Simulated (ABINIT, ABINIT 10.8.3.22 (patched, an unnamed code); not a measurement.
# How the form of the self-energy moves the gap of InP (F-43m)

Aim: compare treatments of exchange, screening and correlation for the gap of InP (F-43m).

Program: ABINIT 10.8.3.22 (patched build). Level of theory: PBE and many-body steps on it, plane waves. Results are calculated unless marked as measured.

The database entry behind the starting cell differs from later determinations by our own check (0.1 to 0.3 % short, probably kX units), so it need not match the best structure at ambient conditions.

### Step 1. The starting structure

Symmetry: F-43m, No. 216, cubic system. The conventional cell has a = 5.861 Å, b = 5.861 Å, c = 5.861 Å, α = 90.00°, β = 90.00°, γ = 90.00°. Nearest to In lie 4 P at 2.54 Å. Nearest to P lie 4 In at 2.54 Å. Farther neighbours are not listed.

The cell and positions come from the Crystallography Open Database and are kept as given unless a step says otherwise.

### Step 2. Empty states on the mesh, 4×4×4 mesh, 98 bands

This step: ABINIT 10.8.3.22 (patched build); DFT, PBE, plane waves, norm-conserving pseudopotentials.

The sums over transitions need many empty states on a uniform mesh; this step solves for them.

run.abi reads:

```
acell 3*1.0 Angstrom
rprim 
  -0.000000000000 2.930500000000 2.930500000000
  2.930500000000 -0.000000000000 2.930500000000
  2.930500000000 2.930500000000 -0.000000000000
ntypat 2
znucl 49 15
natom 2
typat 1 2
xred 
  0.000000000000 0.000000000000 0.000000000000
  0.250000000000 0.250000000000 0.250000000000
pp_dirpath "pseudos"
pseudos "In.upf, P.upf"
ecut 31
ngkpt 4 4 4
nshiftk 1
shiftk 0 0 0
kptopt 1
chksymbreak 0
iscf -2
irdden 1
istwfk *1
nband 98
nbdbuf 8
tolwfr 1e-09
nstep 60
prtvol 0
indata_prefix "in"
outdata_prefix "out"
tmpdata_prefix "tmp"
```

Launch:

```sh
abinit run.abi > log
```

Numbers of over 12 decimals in the logs are rounded to 6 here.

Output:

```text
.Version 10.8.3.22 of ABINIT. v10.8.2 released Aug 2026.

 Symmetries : space group F-4 3 m (#216); Bravais cF (face-center cubic)
[... echo of the input left out ...]
== DATASET  1 ==================================================================
-   mpi_nproc: 1, omp_nthreads: -1 (-1 if OMP is not activated)

--- !DatasetInfo
iteration_state: {dtset: 1, }
dimensions: {natom: 2, nkpt: 8, mband: 98, nsppol: 1, nspinor: 1, nspden: 1, mpw: 2826, }
cutoff_energies: {ecut:  31.0, pawecutdg:  -1.0, }
[...]
2.73536    2.73536    2.74328    2.75533    2.75533    2.75533    2.81355    2.81355
   2.83581    2.83581    2.83581    2.98832    2.98898    2.98964    2.99969    3.00005
   3.00195    3.00427
 prteigrs : prtvol=0 or 1, do not print more k-points.

== END DATASET(S) ==============================================================
================================================================================

 -outvars: echo values of variables after computation  --------
            nband          98
             nkpt           8
          spgroup         216
 [... the other variables as echoed above ...]

 Calculation completed.
```

The job ended after 60 s (1 MPI rank of Arm Neoverse V1, shared host; peak memory 0.09 GiB).

This step gave:

```
gap                                                           : 0.7094 eV
k of the valence top                                          : 0, 0, 0
k of the conduction bottom                                    : 0, 0, 0
least direct gap                                              : 0.7094 eV
k points computed                                             : 8
lowest point of the top converged band, above the valence top : 68.9618 eV
```

On this mesh the gap is 0.709 eV.

The density comes from a self-consistent run that is not shown.

### Step 3. Screening, 4×4×4 mesh, 42 bands, screening to 114.3 eV

The RPA dielectric matrix is built and inverted for each q.

This step: RPA screening on PBE, plane waves, norm-conserving pseudopotentials.

Edit run.abi of step 2 so:

```diff
@@ -20,10 +20,11 @@
 chksymbreak 0
-iscf -2
-irdden 1
 istwfk *1
-nband 98
-nbdbuf 8
-tolwfr 1e-09
-nstep 60
-prtvol 0
+occopt 1
+irdwfk 1
+optdriver 3
+nband 42
+ecuteps 4.2
+inclvkb 2
+awtr 1
+symchi 1
 indata_prefix "in"
```

Launch:

```sh
abinit run.abi > log
```

Output:

```text
.Version 10.8.3.22 of ABINIT. v10.8.2 released Aug 2026.

 Symmetries : space group F-4 3 m (#216); Bravais cF (face-center cubic)
[... echo of the input left out ...]
== DATASET  1 ==================================================================
-   mpi_nproc: 1, omp_nthreads: -1 (-1 if OMP is not activated)

--- !DatasetInfo
iteration_state: {dtset: 1, }
dimensions: {natom: 2, nkpt: 8, mband: 42, nsppol: 1, nspinor: 1, nspden: 1, mpw: 2826, }
cutoff_energies: {ecut:  31.0, pawecutdg:  -1.0, }
electrons: {nelect:   1.80000000E+01, charge:   0.00000000E+00, occopt:   1.00000000E+00, tsmear:   1.00000000E-02, }

 SCREENING: Calculation of the susceptibility and dielectric matrices

 Based on a program developped by R.W. Godby, V. Olevano, G. Onida, and L. Reining.
 Incorporated in ABINIT by V. Olevano, G.-M. Rignanese, and M. Torrent.
.Using double precision arithmetic ; gwpc =  8

[... cell and pseudopotentials left out ...]
--------------------------------------------------------------------------------

 ==== K-mesh for the wavefunctions ====
 Number of points in the irreducible wedge :     8
[... list of points left out ...]
 Together with 24 symmetry operations and time-reversal symmetry
 yields    64 points in the full Brillouin Zone.

 ==== Q-mesh for the screening function ====
 Number of points in the irreducible wedge :     8
[... list of points left out ...]
 Together with 24 symmetry operations and time-reversal symmetry
 yields    64 points in the full Brillouin Zone.

 setmesh: FFT mesh size selected  =    27x   27x   27
          total number of points  =        19683

 vcoul_init : cutoff-mode = AUXILIARY_FUNCTION
 q-points for optical limit:   1
     1)      0.000010    0.000020    0.000030

- screening: taking advantage of time-reversal symmetry
- Maximum band index for partially occupied states nbvw = 9
- Remaining bands to be divided among processors   nbcw = 33
- Number of bands treated by each node ~33

 Number of electrons calculated from density =   18.0000; Expected =   18.0000
 average of density, n =  0.052993
 r_s =    1.6516
 omega_plasma =   22.2058 [eV]

 calculating chi0 at frequencies [eV] :
  1    0.000000E+00    0.000000E+00
  2    0.000000E+00    2.220578E+01

--------------------------------------------------------------------------------
  q-point number  1        q = ( 0.000000, 0.000000, 0.000000) [r.l.u.]
--------------------------------------------------------------------------------
[... chi0 elements left out ...]
 For q-point:  0.000010 0.000020 0.000030
  dielectric constant =  42.9793
  dielectric constant without local fields =  45.5240

  Average fulfillment of the sum rule on Im[epsilon] for q-point    1 :     46.16  [%]
[... wings left out ...]
  q-point number  2        q = ( 0.250000, 0.000000, 0.000000) [r.l.u.]
--------------------------------------------------------------------------------
[... chi0 elements left out ...]
  Average fulfillment of the sum rule on Im[epsilon] for q-point    2 :     67.30  [%]

 [... 6 further q-points ...]
```

It took 19 s on 1 MPI rank; peak memory 0.18 GiB.

This step gave:

| Item | Value |
| --- | --- |
| ε∞ with local fields, on this mesh, along the program's q direction | 42.98 |
| the same without local fields | 45.52 |
| plasma frequency | 22.21 eV |
| plane waves in the screening matrix | 137 |

Local fields lower ε∞ by 6 %. On a Γ-centred mesh this coarse the value itself is usually too large, while a short band sum pulls it down.

### Step 4. G0W0, Godby-Needs plasmon pole

The self-energy is evaluated for the states that the input lists, and the levels follow from it, in one-shot runs by the linearised quasiparticle equation.

This step: G0W0 on PBE, plane waves, norm-conserving pseudopotentials.

Edit run.abi of step 3 so:

```diff
@@ -23,8 +23,15 @@
 irdwfk 1
-optdriver 3
+optdriver 4
 nband 42
+gwcalctyp 0
+ecutsigx 31
+symsigma 1
+nkptgw 1
+kptgw 
+  0.0000000000 0.0000000000 0.0000000000
+bdgw 
+  7 13
 ecuteps 4.2
-inclvkb 2
-awtr 1
-symchi 1
+irdscr 1
+ppmodel 1
 indata_prefix "in"
```

Launch:

```sh
abinit run.abi > log
```

Output:

```text
.Version 10.8.3.22 of ABINIT. v10.8.2 released Aug 2026.

 Symmetries : space group F-4 3 m (#216); Bravais cF (face-center cubic)
[... echo of the input left out ...]
== DATASET  1 ==================================================================
-   mpi_nproc: 1, omp_nthreads: -1 (-1 if OMP is not activated)

--- !DatasetInfo
iteration_state: {dtset: 1, }
dimensions: {natom: 2, nkpt: 8, mband: 42, nsppol: 1, nspinor: 1, nspden: 1, mpw: 2826, }
cutoff_energies: {ecut:  31.0, pawecutdg:  -1.0, }
electrons: {nelect:   1.80000000E+01, charge:   0.00000000E+00, occopt:   1.00000000E+00, tsmear:   1.00000000E-02, }

 SIGMA: Calculation of the GW corrections

 Based on a program developped by R.W. Godby, V. Olevano, G. Onida, and L. Reining.
 Incorporated in ABINIT by V. Olevano, G.-M. Rignanese, and M. Torrent.
.Using double precision arithmetic ; gwpc =  8

[... cell and pseudopotentials left out ...]
--------------------------------------------------------------------------------

 ==== K-mesh for the wavefunctions ====
 Number of points in the irreducible wedge :     8
[... list of points left out ...]
 Together with 24 symmetry operations and time-reversal symmetry
 yields    64 points in the full Brillouin Zone.

 ==== Q-mesh for screening function ====
 Number of points in the irreducible wedge :     8
[... list of points left out ...]
 Together with 24 symmetry operations and time-reversal symmetry
 yields    64 points in the full Brillouin Zone.

 vcoul_init : cutoff-mode = AUXILIARY_FUNCTION
 q-points for optical limit:   1
     1)      0.000010    0.000020    0.000030
 setmesh: FFT mesh size selected  =    40x   40x   40
          total number of points  =        64000

 Number of electrons calculated from density =   18.0000; Expected =   18.0000
 average of density, n =  0.052993
 r_s =    1.6516
 omega_plasma =   22.2058 [eV]

 === KS Band Gaps ===
  >>>> For spin  1
   Minimum direct gap =   0.7094 [eV], located at k-point      :   0.0000  0.0000  0.0000
   Fundamental gap    =   0.7094 [eV], Top of valence bands at :   0.0000  0.0000  0.0000
                                       Bottom of conduction at :   0.0000  0.0000  0.0000
 SIGMA fundamental parameters:
 PLASMON POLE MODEL  1
 number of plane-waves for SigmaX                 2741
 number of plane-waves for SigmaC and W            137
 number of plane-waves for wavefunctions          2741
 number of bands                                    42
 number of independent spin polarizations            1
 number of spinorial components                      1
 number of k-points in IBZ                           8
 number of q-points in IBZ                           8
 number of symmetry operations                      24
 number of k-points in BZ                           64
 number of q-points in BZ                           64
 number of frequencies for dSigma/dE                 9
 frequency step for dSigma/dE [eV]                0.25
 number of omega for Sigma on real axis              0
 max omega for Sigma on real axis  [eV]           0.00
 zcut for avoiding poles [eV]                     0.10

 EPSILON^-1 parameters (SCR file):
 dimension of the eps^-1 matrix on file            137
 dimension of the eps^-1 matrix used               137
 number of plane-waves for wavefunctions          2741
 number of bands                                    42
 number of q-points in IBZ                           8
 number of frequencies                               2
 number of real frequencies                          1
 number of imag frequencies                          1

 matrix elements of self-energy operator (all in [eV])

 Perturbative Calculation

--- !SelfEnergy_ee
iteration_state: {dtset: 1, }
kpoint     : [   0.000,    0.000,    0.000, ]
spin       : 1
KS_gap     :    0.709
QP_gap     :    1.021
Delta_QP_KS:    0.312
data: !SigmaeeData |
     Band     E0 <VxcDFT>   SigX SigC(E0)      Z dSigC/dE  Sig(E)    E-E0       E
        7   4.474 -12.528 -14.199   1.736   0.773  -0.293 -12.478   0.050   4.524
        8   4.474 -12.528 -14.199   1.736   0.773  -0.293 -12.478   0.050   4.524
        9   4.474 -12.528 -14.199   1.736   0.773  -0.293 -12.478   0.050   4.524
       10   5.183 -11.291  -7.493  -3.337   0.787  -0.271 -10.929   0.362   5.545
       11   8.562 -10.216  -6.368  -3.571   0.792  -0.263  -9.996   0.219   8.781
       12   8.562 -10.216  -6.368  -3.571   0.792  -0.263  -9.996   0.219   8.781
       13   8.562 -10.216  -6.368  -3.571   0.792  -0.263  -9.996   0.219   8.781

== END DATASET(S) ==============================================================
================================================================================

 -outvars: echo values of variables after computation  --------
           etotal      0.0000000000E+00
            nband          42
             nkpt           8
          spgroup         216
 [... the other variables as echoed above ...]

 Calculation completed.
```

Elapsed: 5.2 s, on 1 MPI rank; peak memory 0.19 GiB.

Numbers from this step:

```
G0W0 gap on the points computed              : 1.021 eV
starting gap on the mesh                     : 0.7094 eV
k of the valence top                         : 0, 0, 0
k of the conduction bottom                   : 0, 0, 0
Z at the valence top                         : 0.773
Z at the conduction bottom                   : 0.787
least direct G0W0 gap on the computed points : 1.021 eV
```

The gap on the mesh goes from 0.71 eV to 1.02 eV, a correction of +0.31 eV.

### Step 5. G0W0, Engel-Farid plasmon pole

Edit run.abi of step 4 so:

```diff
@@ -35,3 +35,3 @@
 irdscr 1
-ppmodel 1
+ppmodel 4
 indata_prefix "in"
```

Launch:

```sh
abinit run.abi > log
```

Output:

```text
.Version 10.8.3.22 of ABINIT. v10.8.2 released Aug 2026.

 Symmetries : space group F-4 3 m (#216); Bravais cF (face-center cubic)
[... echo of the input left out ...]
== DATASET  1 ==================================================================
-   mpi_nproc: 1, omp_nthreads: -1 (-1 if OMP is not activated)

--- !DatasetInfo
iteration_state: {dtset: 1, }
dimensions: {natom: 2, nkpt: 8, mband: 42, nsppol: 1, nspinor: 1, nspden: 1, mpw: 2826, }
cutoff_energies: {ecut:  31.0, pawecutdg:  -1.0, }
electrons: {nelect:   1.80000000E+01, charge:   0.00000000E+00, occopt:   1.00000000E+00, tsmear:   1.00000000E-02, }

 SIGMA: Calculation of the GW corrections

 Based on a program developped by R.W. Godby, V. Olevano, G. Onida, and L. Reining.
 Incorporated in ABINIT by V. Olevano, G.-M. Rignanese, and M. Torrent.
.Using double precision arithmetic ; gwpc =  8

[... cell and pseudopotentials left out ...]
--------------------------------------------------------------------------------

 ==== K-mesh for the wavefunctions ====
 Number of points in the irreducible wedge :     8
[... list of points left out ...]
 Together with 24 symmetry operations and time-reversal symmetry
 yields    64 points in the full Brillouin Zone.

 ==== Q-mesh for screening function ====
 Number of points in the irreducible wedge :     8
[... list of points left out ...]
 Together with 24 symmetry operations and time-reversal symmetry
 yields    64 points in the full Brillouin Zone.

 vcoul_init : cutoff-mode = AUXILIARY_FUNCTION
 q-points for optical limit:   1
     1)      0.000010    0.000020    0.000030
 setmesh: FFT mesh size selected  =    40x   40x   40
          total number of points  =        64000

 Number of electrons calculated from density =   18.0000; Expected =   18.0000
[...]
number of q-points in BZ                           64
 number of frequencies for dSigma/dE                 9
 frequency step for dSigma/dE [eV]                0.25
 number of omega for Sigma on real axis              0
 max omega for Sigma on real axis  [eV]           0.00
 zcut for avoiding poles [eV]                     0.10

 EPSILON^-1 parameters (SCR file):
 dimension of the eps^-1 matrix on file            137
 dimension of the eps^-1 matrix used               137
 number of plane-waves for wavefunctions          2741
 number of bands                                    42
 number of q-points in IBZ                           8
 number of frequencies                               2
 number of real frequencies                          1
 number of imag frequencies                          1

 matrix elements of self-energy operator (all in [eV])

 Perturbative Calculation

--- !SelfEnergy_ee
iteration_state: {dtset: 1, }
kpoint     : [   0.000,    0.000,    0.000, ]
spin       : 1
KS_gap     :    0.709
QP_gap     :    0.964
Delta_QP_KS:    0.255
data: !SigmaeeData |
     Band     E0 <VxcDFT>   SigX SigC(E0)      Z dSigC/dE  Sig(E)    E-E0       E
        7   4.474 -12.528 -14.199   1.609   0.785  -0.275 -12.577  -0.048   4.425
        8   4.474 -12.528 -14.199   1.609   0.785  -0.275 -12.577  -0.048   4.425
        9   4.474 -12.528 -14.199   1.609   0.785  -0.275 -12.577  -0.048   4.425
       10   5.183 -11.291  -7.493  -3.539   0.799  -0.251 -11.084   0.206   5.389
       11   8.562 -10.216  -6.368  -3.615   0.803  -0.245 -10.029   0.187   8.748
       12   8.562 -10.216  -6.368  -3.615   0.803  -0.245 -10.029   0.187   8.748
       13   8.562 -10.216  -6.368  -3.615   0.803  -0.245 -10.029   0.187   8.748

== END DATASET(S) ==============================================================
================================================================================

 -outvars: echo values of variables after computation  --------
           etotal      0.0000000000E+00
            nband          42
             nkpt           8
          spgroup         216
 [... the other variables as echoed above ...]

 Calculation completed.
```

Elapsed: 3.9 s, on 1 MPI rank; peak memory 0.19 GiB.

This step gave:

- G0W0 gap on the points computed: 0.9640 eV
- starting gap on the mesh: 0.7094 eV
- k of the valence top: 0, 0, 0
- k of the conduction bottom: 0, 0, 0
- Z at the valence top: 0.785
- Z at the conduction bottom: 0.799
- least direct G0W0 gap on the computed points: 0.9640 eV

Against G0W0 in ABINIT (4×4×4 mesh, 42 bands, screening to 114.3 eV, Godby-Needs plasmon pole), the gap moves by −0.057 eV.

### Step 6. G0W0, Hybertsen-Louie plasmon pole

Edit run.abi of step 5 so:

```diff
@@ -35,3 +35,3 @@
 irdscr 1
-ppmodel 4
+ppmodel 2
 indata_prefix "in"
```

Launch:

```sh
abinit run.abi > log
```

Output:

```text
.Version 10.8.3.22 of ABINIT. v10.8.2 released Aug 2026.

 Symmetries : space group F-4 3 m (#216); Bravais cF (face-center cubic)
[... echo of the input left out ...]
== DATASET  1 ==================================================================
-   mpi_nproc: 1, omp_nthreads: -1 (-1 if OMP is not activated)

--- !DatasetInfo
iteration_state: {dtset: 1, }
dimensions: {natom: 2, nkpt: 8, mband: 42, nsppol: 1, nspinor: 1, nspden: 1, mpw: 2826, }
cutoff_energies: {ecut:  31.0, pawecutdg:  -1.0, }
[...]
11   8.562 -10.216  -6.368  -3.706   0.837  -0.194 -10.098   0.118   8.680
       12   8.562 -10.216  -6.368  -3.706   0.837  -0.194 -10.098   0.118   8.680
       13   8.562 -10.216  -6.368  -3.706   0.837  -0.194 -10.098   0.118   8.680

== END DATASET(S) ==============================================================
================================================================================

 -outvars: echo values of variables after computation  --------
           etotal      0.0000000000E+00
            nband          42
             nkpt           8
          spgroup         216
 [... the other variables as echoed above ...]

 Calculation completed.
```

Run time: 5.6 s. Hardware: 1 MPI rank; peak memory 0.19 GiB.

This step gave:

| Item | Value |
| --- | --- |
| G0W0 gap on the points computed | 1.025 eV |
| starting gap on the mesh | 0.7094 eV |
| k of the valence top | 0, 0, 0 |
| k of the conduction bottom | 0, 0, 0 |
| least direct G0W0 gap on the computed points | 1.025 eV |

Against G0W0 in ABINIT (4×4×4 mesh, 42 bands, screening to 114.3 eV, Godby-Needs plasmon pole), the gap moves by +0.004 eV.

(Continued in part 2 of 2.)

[Paths, hosts, dates, memory and timing lines, banners, echoed tables and standing remarks are left out of the program output.]

[Logs are printed without paths, hosts, clocks, repeated set-up lines and the standing remarks that a program may print on its own settings, such as how far it seeks lower states.]

[Runs of the session that timed out or met a known fault of the program may be left out.]

[Hosts, paths, dates, database ids (printed as entryN), source tags and the programs' standing remarks are cut or masked in the printed files.]

[G0W0 gaps are taken among the corrected bands and points alone; a level outside them can change the order at an edge.]

[Where the unnamed code stands beside ABINIT at settings called matched, ABINIT's density can come from a denser mesh and the files from another edition; pairs whose starting gaps differed by over 0.03 eV were left out, so agreement reads better than it is.]
